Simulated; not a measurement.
# Charge state −2 of S_i (6-fold void) in CdS (F-43m)

Aim: the structure, spin and electronic states of S_i (6-fold void) in CdS (F-43m) with charge −2. The model is a cell of 54 host atoms with 1 S put in.

Calculated with an electronic-structure code; plane-wave PAW DFT, r2SCAN; relaxation and single points of a defect supercell at fixed charge in a uniform background.

## Step 1: Set-up

The cell holds 55 atoms: 27 Cd and 28 S. Its edges and angles: a = 12.471 Å, b = 12.471 Å, c = 12.471 Å, α = 60.0°, β = 60.0°, γ = 60.0°. It derives from CdS (space group F-43m). Nearest the centre at fractional (0.792, 0.792, 0.125): S55 at 0.00 Å, S54 at 2.44 Å, S44 at 2.44 Å, S32 at 2.44 Å, Cd37 at 2.44 Å, Cd13 at 2.44 Å, Cd51 at 2.44 Å, S50 at 3.82 Å. The cell carries charge −2.

Screening for the image-charge correction: ε∞ = 6.49, ε0 = 10.34, computed on the host (DFPT, PBEsol, on the r2SCAN cell), and a cell off the functional's own equilibrium shifts the ionic part.

The cell's shortest repeat is 12.5 Å.

The total moment is held at 2 μB.

## Step 2: Relaxation, r2SCAN

Random displacements of about 0.05 Å break the site symmetry at the start, so that the relaxation can reach a distorted minimum if there is one. Forces are taken at one point at (¼, ¼, ¼). The cell holds 2 electrons more than the neutral one, with a uniform background that keeps it neutral on the whole. The moment is locked at 2 μB to get this spin state; other moments, where tried, are runs of their own.

Contents of qm2_M2.relax/input.yaml:

```yaml
crystal:
  lattice:
    - [0.0, 8.81802968, 8.81802968]
    - [8.81802968, 0.0, 8.81802968]
    - [8.81802968, 8.81802968, 0.0]
  atoms:
    - { symbol: Cd, position: [0.0, 0.0, 0.0] }
    - { symbol: S, position: [0.25, 0.25, 0.25] }
    - { symbol: Cd, position: [0.0, 0.0, 0.33333333] }
    - { symbol: S, position: [0.25, 0.25, 0.58333333] }
    - { symbol: Cd, position: [0.0, 0.0, 0.66666667] }
    - { symbol: S, position: [0.25, 0.25, 0.91666667] }
    - { symbol: Cd, position: [0.0, 0.33333333, 0.0] }
    - { symbol: S, position: [0.25, 0.58333333, 0.25] }
    - { symbol: Cd, position: [0.0, 0.33333333, 0.33333333] }
    - { symbol: S, position: [0.25, 0.58333333, 0.58333333] }
    - { symbol: Cd, position: [0.0, 0.33333333, 0.66666667] }
    - { symbol: S, position: [0.25, 0.58333333, 0.91666667] }
    - { symbol: Cd, position: [0.0, 0.66666667, 0.0] }
    - { symbol: S, position: [0.25, 0.91666667, 0.25] }
    - { symbol: Cd, position: [0.0, 0.66666667, 0.33333333] }
    - { symbol: S, position: [0.25, 0.91666667, 0.58333333] }
    - { symbol: Cd, position: [0.0, 0.66666667, 0.66666667] }
    - { symbol: S, position: [0.25, 0.91666667, 0.91666667] }
    - { symbol: Cd, position: [0.33333333, 0.0, 0.0] }
    - { symbol: S, position: [0.58333333, 0.25, 0.25] }
    - { symbol: Cd, position: [0.33333333, 0.0, 0.33333333] }
    - { symbol: S, position: [0.58333333, 0.25, 0.58333333] }
    - { symbol: Cd, position: [0.33333333, 0.0, 0.66666667] }
    - { symbol: S, position: [0.58333333, 0.25, 0.91666667] }
    - { symbol: Cd, position: [0.33333333, 0.33333333, 0.0] }
    - { symbol: S, position: [0.58333333, 0.58333333, 0.25] }
    - { symbol: Cd, position: [0.33333333, 0.33333333, 0.33333333] }
    - { symbol: S, position: [0.58333333, 0.58333333, 0.58333333] }
    - { symbol: Cd, position: [0.33333333, 0.33333333, 0.66666667] }
    - { symbol: S, position: [0.58333333, 0.58333333, 0.91666667] }
    - { symbol: Cd, position: [0.33333333, 0.66666667, 0.0] }
    - { symbol: S, position: [0.58333333, 0.91666667, 0.25] }
    - { symbol: Cd, position: [0.33333333, 0.66666667, 0.33333333] }
    - { symbol: S, position: [0.58333333, 0.91666667, 0.58333333] }
    - { symbol: Cd, position: [0.33333333, 0.66666667, 0.66666667] }
    - { symbol: S, position: [0.58333333, 0.91666667, 0.91666667] }
    - { symbol: Cd, position: [0.66666667, 0.0, 0.0] }
    - { symbol: S, position: [0.91666667, 0.25, 0.25] }
    - { symbol: Cd, position: [0.66666667, 0.0, 0.33333333] }
    - { symbol: S, position: [0.91666667, 0.25, 0.58333333] }
    - { symbol: Cd, position: [0.66666667, 0.0, 0.66666667] }
    - { symbol: S, position: [0.91666667, 0.25, 0.91666667] }
    - { symbol: Cd, position: [0.66666667, 0.33333333, 0.0] }
    - { symbol: S, position: [0.91666667, 0.58333333, 0.25] }
    - { symbol: Cd, position: [0.66666667, 0.33333333, 0.33333333] }
    - { symbol: S, position: [0.91666667, 0.58333333, 0.58333333] }
    - { symbol: Cd, position: [0.66666667, 0.33333333, 0.66666667] }
    - { symbol: S, position: [0.91666667, 0.58333333, 0.91666667] }
    - { symbol: Cd, position: [0.66666667, 0.66666667, 0.0] }
    - { symbol: S, position: [0.91666667, 0.91666667, 0.25] }
    - { symbol: Cd, position: [0.66666667, 0.66666667, 0.33333333] }
    - { symbol: S, position: [0.91666667, 0.91666667, 0.58333333] }
    - { symbol: Cd, position: [0.66666667, 0.66666667, 0.66666667] }
    - { symbol: S, position: [0.91666667, 0.91666667, 0.91666667] }
    - { symbol: S, position: [0.791667, 0.791667, 0.125] }
  host:
    repeats: [3, 3, 3]
    atoms:
      - { symbol: Cd, position: [0.0, 0.0, 0.0] }
      - { symbol: S, position: [0.75, 0.75, 0.75] }
total_charge: -2
basis:
  ecutwfc: 500
  xc_grid: 2
hamiltonian:
  xc: r2scan
  pseudopotentials: { kind: paw, paw: { folder: soft_1 } }
kpoints:
  mp_grid: { grid: [1, 1, 1], shift: [0.25, 0.25, 0.25] }
magnetization:
  spin_polarized: true
  initial_magnetization: 2
  spin_locking: { lock_magnetization: hard }
scf:
  occupations: { method: fixed }
  max_iter: 80
output:
  forces: true
  charged_corrections:
    epsilon: 6.49
    static_epsilon: 10.34
    defect_position: [0.791667, 0.791667, 0.125]
relax:
  f_tol: 0.02
  max_steps: 80
  random_displacement: { amplitude: 0.05, seed: 1040 }
checkpoint:
  write: "../qm2_M2.relax.run"
  compress: false
  write_wavefunctions: true
  write_every: 100000
```

The run is started by

```console
> dft run input.yaml --threads 32 --pin off --max-ram 56524MiB --backend cuda --events-out ev --progress --plain --runs-dir out --max-vram 78GiB
```

The program printed:

```text
[... repeated set-up lines and file paths are left out, and long positions are rounded to six places ...]
Warning: This run holds its total moment fixed (magnetization.spin_locking.lock_magnetization: hard) and mixes its density by anderson or broyden (scf.mixing.algorithm, typed or taken by auto). Slabs  [...]
Engine: dft, aarch64-unknown-linux-gnu
[...]
Pseudopotential: Cd, paw, valence charge 20, recommended cutoff 500 eV (meta_gga), soft_1/Cd.paw
Pseudopotential: S, paw, valence charge 6, recommended cutoff 500 eV (meta_gga), soft_1/S.paw
Functional definition: r2SCAN
[...]
Crystal: 55 atoms, lattice volume = 1371.338 Å³
Basis set: ecut = 500 eV, 34717 PW (Γ), exchange–correlation on 192×192×192 points (8 copies of the dense FFT grid, shifted against one another)
Bands: 428, of which v1, the nominal top of the filled ones, is band 355 counted from 1 (354 counted from 0)
[...]
k-points: 1
[...]
SCF 3 converged in 7 iterations: F = -248627.509741 eV  dr2 = 6.09e-5
[...]
SCF 6 converged in 9 iterations: F = -248627.920976 eV  dr2 = 2.76e-6
[...]
relax step   7: F+E_penalty+E_count = -248627.99711304 eV  Δ(F+E_penalty+E_count) = -7.614e-2 eV  max|allowed force component| = 2.644e-1 eV/Å  Δτ_max = 0.1951 Å  (9 SCF iters, dr2 threshold 4.25e-6 e [...]
[... the SCF cycles and remarks between the steps are left out from here to the last step ...]
relax step  10: F+E_penalty+E_count = -248628.08331787 eV  Δ(F+E_penalty+E_count) = -4.975e-3 eV  max|allowed force component| = 8.339e-2 eV/Å  Δτ_max = 0.1092 Å  (11 SCF iters, dr2 threshold 5.06e-7  [...]
[...]
SCF 12 converged in 10 iterations: F = -248628.097545 eV  dr2 = 4.05e-8
[...]
relax step  13: F+E_penalty+E_count = -248628.09754456 eV  Δ(F+E_penalty+E_count) = +6.097e-8 eV  max|allowed force component| = 1.621e-2 eV/Å  Δτ_max = 0.0000 Å  (2 SCF iters, accepted)
[...]
--- Relaxed structure (13 steps of the walk, 13 accepted, 0 SCFs on fresh bases) ---
[...]
```

It took 27 s on 1 × NVIDIA GB200 with 32 threads of Arm Neoverse V2, shared host; peak memory 3.3 GiB.

The steps of the relaxation:

```csv
step,energy less that of the first step (eV),largest force component (eV/Å)
1,0.0000,2.9908
2,-1.9610,2.0601
3,-2.6965,0.6035
4,-2.9195,0.4351
5,-3.0164,0.1691
6,-3.1078,0.1676
7,-3.1839,0.2644
8,-3.2358,0.1665
9,-3.2651,0.0612
10,-3.2701,0.0834
11,-3.2823,0.0419
12,-3.2843,0.0162
13,-3.2843,0.0162
```

The atoms that moved most (Å, from the sites as typed, ahead of the random displacement, the mean shift of all atoms taken out):

```csv
atom,dx,dy,dz,length
S32,0.837,-0.858,0.548,1.318
S55,0.815,0.113,-0.165,0.839
S44,-0.150,0.340,-0.126,0.393
Cd13,0.379,-0.046,-0.081,0.390
Cd51,-0.162,0.267,-0.206,0.374
Cd9,-0.131,0.093,-0.222,0.274
S54,-0.071,-0.114,0.239,0.274
Cd39,-0.251,-0.006,-0.029,0.253
```

The largest force component ends at 0.0162 eV/Å, within the tolerance of 0.02 eV/Å. The energy fell by 3.28 eV, counted from the randomly displaced start.

Neighbours of S55 at the end:

```csv
atom,distance (Å)
Cd51,2.428
Cd37,2.599
S32,2.804
Cd39,2.818
Cd13,2.824
S44,3.048
S54,3.218
S50,3.471
```

## Step 3: Levels and charges at this geometry

The relaxed structure is kept and the sampling changed to a 2×2×2 shifted mesh. This run also reports how far each state near the gap is spread, and the spin density at the nuclei.

The sampling is now a 2×2×2 shifted mesh.

Contents of qm2_M2.point/input.yaml:

```yaml
crystal:
  checkpoint: "../qm2_M2.relax.run"
  host: checkpoint
total_charge: -2
basis:
  ecutwfc: 500
  xc_grid: 2
hamiltonian:
  xc: r2scan
  pseudopotentials: { kind: paw, paw: { folder: soft_1 } }
kpoints:
  mp_grid: { grid: [2, 2, 2], shift: [0.5, 0.5, 0.5] }
magnetization:
  spin_polarized: true
  initial_magnetization: 2
  spin_locking: { lock_magnetization: hard }
scf:
  occupations: { method: fermi_dirac, width: 0.01 }
  max_iter: 80
output:
  forces: true
  eigenvalues: true
  charged_corrections:
    epsilon: 6.49
    static_epsilon: 10.34
    defect_position: [0.791667, 0.791667, 0.125]
  eigenstates: { localisation: true }
  populations: true
  efg: {}
checkpoint:
  read: "../qm2_M2.relax.run"
  write: "../qm2_M2.point.run"
  compress: false
  write_wavefunctions: false
  write_every: 100000
```

The program printed:

```text
[...]
crystal.checkpoint: the structure is that of <dir>, a `relax` run, at its step 13: its result, under r2scan at a charge of -2 e; 55 atoms read, 0 with a starting moment; crystal.structure_sha256 for t [...]
Cd: output.efg is read without spin–orbit coupling, which moves field gradients at and beside such atoms by some per cent and up to a factor of two; PAW files take it under magnetization.noncollinear  [...]
[...]
Crystal: 55 atoms, lattice volume = 1371.338 Å³
Basis set: ecut = 500 eV, 34717 PW (Γ), exchange–correlation on 192×192×192 points (8 copies of the dense FFT grid, shifted against one another)
[...]
k-points: 4 of 8 (time reversal used)
[...]
SCF iter   1: F=—  HF=-248629.019968 eV  |F-HF|=—  |Δ(HF+E_count)|=         —  Δρ=8.79e-4 (↑4.90e-4 ↓8.79e-4)  dr2=3.33e-2  dr2_τ=3.38e-4  dr2_m=1.71e-3  M=2.000 μB ∫|m|=2.120 μB  β_m=1.20  ethr=5.43e [...]
[...]
SCF 1 converged in 11 iterations: F = -248629.029761 eV  dr2 = 2.80e-8
[...]
SCF converged after 11 iterations
[...]
--- Löwdin populations: 55 sites ---
[...]
spilling = 0.007368 (of n_electrons = 710.000000)
[...]
```

Run time: 14 s. Hardware: 1 × NVIDIA GB200 with 32 threads; peak memory 3.8 GiB; 2.7 min of CPU time.

Under r2SCAN at a 2×2×2 shifted mesh the largest force component on this structure is 0.23 eV/Å, so it isn't at rest in these settings.

States next to the filling edge at the first k-point, on the run's own zero (eigenstates.tsv). The participation number counts the atoms that a state is spread over, of 55; bands count from 0.

```csv
spin,band,energy (eV),occupation,participation,largest share on,share
down,348,6.122,1.00,32.7,S20,0.06
down,349,6.218,1.00,23.0,S32,0.13
down,350,6.353,1.00,31.8,S54,0.07
down,351,6.501,1.00,19.6,S32,0.15
down,352,6.744,1.00,8.4,S55,0.27
down,353,6.875,1.00,5.8,S55,0.33
down,354,8.468,0.00,52.6,Cd17,0.02
down,355,8.910,0.00,4.7,S32,0.33
down,356,9.636,0.00,49.3,Cd3,0.03
down,357,9.929,0.00,40.6,Cd35,0.07
down,358,10.028,0.00,39.9,Cd25,0.07
up,350,6.314,1.00,31.9,S54,0.06
up,351,6.440,1.00,24.0,S32,0.12
up,352,6.592,1.00,8.8,S55,0.28
up,353,6.743,1.00,6.1,S55,0.32
up,354,7.990,1.00,4.7,S32,0.30
up,355,8.421,1.00,52.6,Cd29,0.02
up,356,9.595,0.00,49.5,Cd3,0.03
up,357,9.893,0.00,40.7,Cd35,0.07
up,358,9.977,0.00,42.4,Cd25,0.06
up,359,10.006,0.00,43.8,Cd11,0.05
up,360,10.038,0.00,44.5,Cd37,0.05
```

Under r2SCAN at the first k-point of a 2×2×2 shifted mesh, the highest filled state is spin up, spread over 53 of 55 atoms, and the lowest empty one, 0.05 eV above it, is spin down, spread over 53 of 55 atoms.

The largest moments in the atoms' spheres: S32 0.32, S55 0.29, S44 0.07, S2 0.06, S54 0.02, S40 0.02 μB.

Contact couplings A = (2/3) μ0 ge μB gN μN ρs / (2S h), for each element's most abundant magnetic isotope:

```csv
atom,isotope,distance from the centre (Å),contact spin density (e/Å³),A (MHz)
Cd23,111Cd,6.90,2.61,-184.3
Cd29,111Cd,8.14,2.60,-183.3
Cd53,111Cd,5.67,2.45,-172.8
Cd17,111Cd,5.58,2.45,-172.8
Cd35,111Cd,6.25,2.44,-172.4
Cd11,111Cd,7.01,2.41,-170.0
Cd41,111Cd,5.71,2.38,-167.5
Cd19,111Cd,5.63,2.31,-163.0
Cd31,111Cd,5.64,2.23,-157.2
Cd49,111Cd,3.75,2.21,-156.2
```

From the caveats of place-levels on the r2SCAN run of this state at a 2×2×2 shifted mesh, each cut to its opening words:

- charge −2 (2 μB): it parts from the run at its places by a charge that spreads by about 3 Å along one vector (1.8 Å or more is wide), by its potential at epsilon 6.49, taken for [...]
- charge −2 (2 μB): the far atoms show a dipole or second moment of the defect's charge, for which the correction takes or leaves out 0.232 eV: further moments aren't read, and [...]
- charge −2 (2 μB): its sublattices stand up to 0.0088 Å off the host's, which by the two runs' forces adds about +0.01 eV to its energy against the host's, and moves the band [...]
- charge −2 (2 μB): its moments are held at its close (magnetization.spin_locking), by a field of 0.335 eV a Bohr magneton, and its energy and levels are of the state that this [...]
- charge −2 (2 μB): flagged: stability check not made

## Step 4: What came out

| Property | Result |
| --- | --- |
| charge | −2 |
| total moment | 2.00 μB, locked in the input |
| energy over the lowest state of this charge, uncorrected | 1.35 eV |
| energy gained in the first finished relaxation of this state as set up | 3.28 eV, from the start as set up |
| largest displacement from the places given at the start | 1.32 Å |
| neighbours of S55 | Cd 2.43, Cd 2.60, S 2.80, Cd 2.82, Cd 2.82, S 3.05 Å |
| highest filled state at the first k-point | spin up, spread over 53 of 55 atoms |
| lowest empty state at the first k-point | 0.05 eV above it, spin down, spread over 53 of 55 atoms |
| largest moment in an atom's sphere | 0.32 μB on S32; 1 other comes within a tenth of that |

At charge −2 the cell relaxes by 3.28 eV from its start (a figure that depends in part on that start) in its first finished relaxation; after the last one (r2SCAN) atoms stand up to 1.32 Å from the places given at the start; at the first k-point the highest filled state is spread over 53 of 55 atoms and the lowest empty one lies 0.05 eV above it. place-levels (r2SCAN) holds charge −2 at 0 μB (lowest) and 2 μB (1.11 eV over the lowest), and puts (−1/−2) at 1.71 eV (with band filling) (no change of the lowest state) above the valence top, with a gap of 1.54 eV. Another run of this charge, with another spin or start, lies 1.35 eV lower under r2SCAN at a 2×2×2 shifted mesh, so this is not the ground state. The energy fell by 3.284 eV from the randomly displaced start; against the sites as typed, S32 ends farthest off, by 1.32 Å, once the mean shift is taken out. S55 ends 0.84 Å from where it was put, so the defect's name tells the start alone. Limits: r2SCAN makes the gap too small and tends to spread out bound carriers; spin–orbit coupling, which can matter with heavy atoms, is left out; force components of up to 0.23 eV/Å remain in a run at the final settings.

[Logs are printed without paths, hosts, clocks, repeated set-up lines and the standing remarks that a program may print on its own settings, such as how far it seeks lower states.]

[Hosts, paths, dates, database ids (printed as entryN), source tags and the programs' standing remarks are cut or masked in the printed files.]

[A defect's name tells the site on which it was built; relaxed atoms can leave that site.]

[For some hosts the program warned that the k-mesh of the response run may be too coarse for force constants and the static dielectric constant; such warnings are not shown here.]
